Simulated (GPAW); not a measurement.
# O K-edge XANES of Li2O (Fm-3m), part 4 of 4

Aim: the dependence of the O K near-edge features of Li2O (Fm-3m) on volume.

GPAW 26.7.0; X-ray absorption from dipole matrix elements to empty bands, plane-wave PAW LDA.

So far. Step 10 (Spectrum with FCH, O atom 1): The scaled spectrum changes by 7 % r.m.s. The highest intensity below 16 eV goes from 6.9 eV (3.42) to 6.8 eV (3.43).

### 12. Spectrum with FCH, O atom 1

Shorter bonds are expected to push antibonding states and scattering resonances up, and longer ones down; the cell is scaled to test that.

Changed against the first core-hole run: volume scale from 1 to 1.06.

The input, xas.py:

```python
import numpy as np
from ase import Atoms
from ase.parallel import parprint, paropen
from gpaw import GPAW, PW, FermiDirac, Mixer, MixerDif, setup_paths
from gpaw.test import gen
setup_paths.insert(0, '.')
gen('O', name='fch1s', xcname='LDA', corehole=(1, 0, 1), write_xml=True)
from gpaw.mpi import world
world.barrier()

atoms = Atoms('O6Li12',
    cell=[[-2.35020756, -2.35020756, -4.70041511],
     [-2.35020756, -2.35020756, 4.70041511],
     [-2.35020756, 4.70041511, 2.35020756]],
    scaled_positions=[[0, 0, 0],
     [0.66666667, 0, 0.33333333],
     [0.5, 0.5, 0],
     [0.33333333, 0, 0.66666667],
     [0.16666667, 0.5, 0.33333333],
     [0.83333333, 0.5, 0.66666667],
     [0.875, 0.625, 0],
     [0.54166667, 0.625, 0.33333333],
     [0.375, 0.125, 0],
     [0.20833333, 0.625, 0.66666667],
     [0.04166667, 0.125, 0.33333333],
     [0.70833333, 0.125, 0.66666667],
     [0.625, 0.875, 0],
     [0.29166667, 0.875, 0.33333333],
     [0.125, 0.375, 0],
     [0.95833333, 0.875, 0.66666667],
     [0.79166667, 0.375, 0.33333333],
     [0.45833333, 0.375, 0.66666667]],
    pbc=True)
atoms.calc = calc = GPAW(legacy_gpaw=True, mode=PW(500, force_complex_dtype=True), xc='LDA', setups={0: 'fch1s'},
    kpts={'size': (4, 3, 4), 'gamma': True}, occupations=FermiDirac(0.02),
    charge=0, mixer=Mixer(0.1, 5, 50), maxiter=150,
    convergence={'density': 0.0001, 'eigenstates': 1e-6}, txt='scf.txt')
energy = atoms.get_potential_energy() + calc.get_reference_energy()
ef = calc.get_fermi_level()
out = dict(energy=energy, fermi=ef, forces=atoms.get_forces().tolist())
parprint(f'all-electron energy {energy:.4f} eV, Fermi level {ef:.4f} eV')
ev = np.array([[calc.get_eigenvalues(k, s) for k in range(len(calc.get_ibz_k_points()))] for s in range(calc.get_number_of_spins())])
out['homo'], out['lumo'], out['counts'] = ev[ev < ef].max(), ev[ev > ef].min(), sorted(set((ev < ef).sum((0, 2)).tolist()))
out['filled'] = (ev[:, 0] < ef).sum(1).tolist()

from ase.units import Ha
from gpaw.xas import dipole_matrix_elements
nb = int(calc.get_number_of_electrons() / 2) + 96
top, nb = nb, nb + 8 + nb // 12
nscf = calc.fixed_density(kpts={'size': (5, 5, 5), 'gamma': True}, nbands=nb,
    convergence={'bands': top, 'eigenstates': 5e-3}, maxiter=60, txt='nscf.txt')
cell = atoms.cell.array
ops = [cell.T @ U.T @ np.linalg.inv(cell.T) for U in nscf.wfs.kd.symmetry.op_scc]
filled = [24]  # bands filled in the ground state, by spin
E = np.arange(-6, 34, 0.1)
fwhm = np.interp(E, [4, 25], [0.9, 3.5])
Y, X, zero, highest = 0, 0, 1e9, 1e9
for spin in range(nscf.get_number_of_spins()):
    wfs = nscf.wfs
    mine = wfs.bd.get_slice()  # this rank's bands
    A = dipole_matrix_elements(wfs.setups[0])
    eps = np.zeros((wfs.kd.nibzkpts, nb))
    d = np.zeros((3, A.shape[1], wfs.kd.nibzkpts, nb), complex)
    for kpt in wfs.kpt_u:
        if kpt.s == spin and 0 in kpt.P_ani:
            eps[kpt.k, mine] = kpt.eps_n * Ha
            d[:, :, kpt.k, mine] = (kpt.weight * wfs.nspins / 2) ** 0.5 * np.inner(A, kpt.P_ani[0])
    world.sum(eps)
    world.sum(d)
    T = np.einsum('amkn,bmkn->abkn', d, d.conj()).real
    T = sum(np.einsum('ai,ijkn,bj->abkn', R, T, R) for R in ops) / len(ops)
    empty = np.ones_like(eps, bool) & (np.arange(nb) >= filled[spin])
    zero, highest = min(zero, eps[empty].min()), min(highest, eps[:, top - 1].min())
    lines = [(eps, T, empty)] if spin == 0 else lines + [(eps, T, empty)]
for eps, T, empty in lines:
    f = np.einsum('aakn->akn', T).reshape(3, -1)
    x = eps.ravel() - zero
    w = np.interp(x, E, fwhm) / 2.35482
    g = np.exp(-0.5 * ((E[:, None] - x) / w) ** 2) / (w * (2 * np.pi) ** 0.5)
    Y = Y + (f * empty.ravel()) @ g.T
    X = X + (f * ~empty.ravel()) @ g.T
out.update(E=E.round(2).tolist(), xas=Y.tolist(), xes=X.tolist(), zero=zero, valid=highest - zero, nk=len(eps), nb=nb)
for i in range(0, len(E), 10):
    parprint(f'{E[i]:7.2f}', *(f'{v:10.3e}' for v in Y[:, i]))
import json
with paropen('out.json', 'w') as f:
    json.dump(out, f)
```

Launch:

```
$ OMP_NUM_THREADS=1 mpirun -n 4 gpaw python xas.py
```

Numbers of over 12 decimals in the logs are rounded to 6 here.

Log:

```text
Input parameters:
  convergence: {density: 0.0001,
                eigenstates: 1e-06}
  kpts: {gamma: True,
         size: (4, 3, 4)}
  maxiter: 150
  mixer: {backend: pulay,
          beta: 0.1,
          method: separate,
          nmaxold: 5,
          weight: 50}
  mode: {ecut: 500.0,
         force_complex_dtype: True,
         name: pw}
  occupations: {fixmagmom: False,
                name: fermi-dirac,
[...]
*p    :    -0.067100
*d    :     0.000000
--------------------------------

Diagonalizing with gridspacing h=0.050

state   all-electron     PAW
-------------------------------
2s:      -1.594915    -1.596334
2p:      -1.067100    -1.073375
*d:                   -0.060686
*f:                   -0.013559
-------------------------------
all-electron energy -14123.8615 eV, Fermi level 2.3363 eV
[...]
32.00  3.877e-05  3.877e-05  3.902e-05
  33.00  3.943e-05  3.944e-05  3.967e-05
[key lines of the parts left out:]
Converged after 21 iterations.
Dipole moment: (-0.000000, 0.000000, -0.000000) |e|*Ang
Free energy:   -111.774265
Fermi level: 2.33631
```

It took 2.2 min on 4 MPI ranks of Arm Neoverse V2, shared host; peak memory 0.53 GiB.

```
E (eV)  first run  this run
  -2.0       0.00      0.00
  -1.0       0.00      0.00
   0.0       0.07      0.05
   1.0       0.87      0.78
   2.0       2.49      2.47
   3.0       1.40      1.43
   4.0       0.15      0.17
   5.0       0.67      0.89
   6.0       2.41      2.51
   7.0       3.40      3.38
   8.0       2.00      1.72
   9.0       0.89      0.65
  10.0       0.33      0.19
  11.0       0.18      0.21
  12.0       0.31      0.37
  13.0       0.43      0.43
  14.0       0.38      0.35
  15.0       0.34      0.40
  16.0       0.53      0.69
  17.0       0.85      0.91
  18.0       0.92      0.87
  19.0       0.88      0.96
  20.0       1.05      1.18
  21.0       1.20      1.10
  22.0       0.99      0.74
  23.0       0.63      0.46
  24.0       0.42      0.39
  25.0       0.38      0.41
  26.0       0.41      0.46
  27.0       0.46      0.51
  28.0       0.51      0.54
  29.0       0.54      0.56
  30.0       0.56      0.56
```

The scaled spectrum changes by 10 % r.m.s. The highest intensity below 16 eV goes from 6.9 eV (3.42) to 6.8 eV (3.44).

The photon energy of the zero moves by -0.33 eV.

### 13. The volumes side by side

```
volume  nearest distance (Å)  shift of the zero (eV)  maximum 1 (eV above own zero)  maximum 2 (eV above own zero)  maximum 3 (eV above own zero)  maximum 4 (eV above own zero)
  0.94                 1.955                   +0.12                            2.1                            7.2                           13.8                           21.9
  0.97                 1.976                   +0.06                            2.0                            7.0                           13.5                           21.4
     1                 1.996                   +0.00                            2.0                            6.9                           13.2                           21.0
  1.03                 2.016                   -0.13                            2.0                            6.8                           12.9                           20.6
  1.06                 2.035                   -0.33                            2.0                            6.8                           12.8                           20.3
```

The curves, each shifted by its zero's change so that they share one photon-energy axis, counted from the zero at V × 1:

```
E (eV)  V × 0.94  V × 0.97  V × 1  V × 1.03  V × 1.06
  -2.0      0.00      0.00   0.00      0.00      0.00
  -1.0      0.00      0.00   0.00      0.00      0.00
   0.0      0.03      0.05   0.07      0.11      0.16
   1.0      0.51      0.68   0.87      1.11      1.36
   2.0      2.33      2.46   2.49      2.43      2.33
   3.0      1.87      1.65   1.40      1.12      0.85
   4.0      0.41      0.25   0.15      0.14      0.20
   5.0      0.19      0.38   0.67      1.04      1.44
   6.0      1.56      2.04   2.41      2.72      3.00
   7.0      3.25      3.38   3.40      3.26      2.97
   8.0      2.78      2.41   2.00      1.60      1.26
   9.0      1.42      1.13   0.89      0.66      0.45
  10.0      0.75      0.53   0.33      0.20      0.16
  11.0      0.28      0.19   0.18      0.21      0.26
  12.0      0.21      0.26   0.31      0.37      0.41
  13.0      0.36      0.41   0.43      0.43      0.41
  14.0      0.43      0.41   0.38      0.35      0.34
  15.0      0.36      0.33   0.34      0.39      0.48
  16.0      0.34      0.41   0.53      0.67      0.79
  17.0      0.57      0.73   0.85      0.91      0.91
  18.0      0.89      0.94   0.92      0.88      0.87
  19.0      0.95      0.90   0.88      0.93      1.04
  20.0      0.90      0.95   1.05      1.16      1.20
  21.0      1.05      1.16   1.20      1.14      1.00
  22.0      1.20      1.15   0.99      0.80      0.62
  23.0      1.02      0.83   0.63      0.49      0.42
  24.0      0.68      0.52   0.42      0.39      0.39
  25.0      0.45      0.39   0.38      0.40      0.42
  26.0      0.39      0.39   0.41      0.44      0.47
  27.0      0.40      0.43   0.46      0.49      0.52
  28.0      0.45      0.48   0.51      0.54      0.55
  29.0      0.50      0.53   0.54      0.55      0.56
```

### 14. Summary of results

| Property | Result |
| --- | --- |
| absorber and edge | O K, atom 1 of the ground-state input (counted from 1) |
| surroundings | 8 Li at 2.00 Å (cubic, site symmetry m-3m) |
| highest intensity below 16 eV | 6.9 eV above the zero, height 3.42 |
| photon energy of the zero, with the added terms | 527.3 eV (raw 536.2 eV; LDA puts this hole about 4 eV below PBE, itself good to a few eV) |

What this shows: From V × 0.94 to V × 1.06 the nearest distance grows by 0.080 Å and the zero moves by -0.45 eV. Above their own zero, the maxima move from 2.1 to 2.0 eV, from 7.2 to 6.8 eV, from 13.8 to 12.8 eV and from 21.9 to 20.3 eV. The one highest in energy moves most, in the direction that the rule ΔE·R² ≈ constant for scattering resonances gives. The O K edge of atom 1, with 8 Li at 2.00 Å (cubic, site symmetry m-3m), has its highest intensity of the first 16 eV at 6.9 eV above the zero, near 534 eV in photon energy (LDA puts this hole about 4 eV below PBE, itself good to a few eV), 3.4 times the mean level of the first 20 eV (Gaussian full width 0.9 eV up to 4 eV, rising linearly to 3.5 eV at 25 eV). The holes are only 5.6 Å apart, so the shape is probably not converged with cell size; no larger cell was run here. The mesh is coarse (0.27 Å⁻¹ between points), so small maxima may be mesh ripples. Lifetime broadening is put in by hand, and intensities beyond about 20 eV depend on it and on the partial waves; weight that the partial waves miss at high energy is lost. The structure is a published determination, not relaxed.

[Banner, clock and machine lines of the logs are left out without a mark of their own.]

[Logs are printed without paths, hosts, clocks, repeated set-up lines and the standing remarks that a program may print on its own settings, such as how far it seeks lower states.]

[Hosts, paths, dates, database ids (printed as entryN), source tags and the programs' standing remarks are cut or masked in the printed files.]

[Lists of maxima count a maximum above −3 eV only where it reaches 4 % of the highest in the window and stands out from its surroundings by 2 % of it (1.5 % where it reaches 55 %); shoulders and weaker maxima are passed over, and of the rest the first, up to two pre-edge ones and the few strongest are named.]
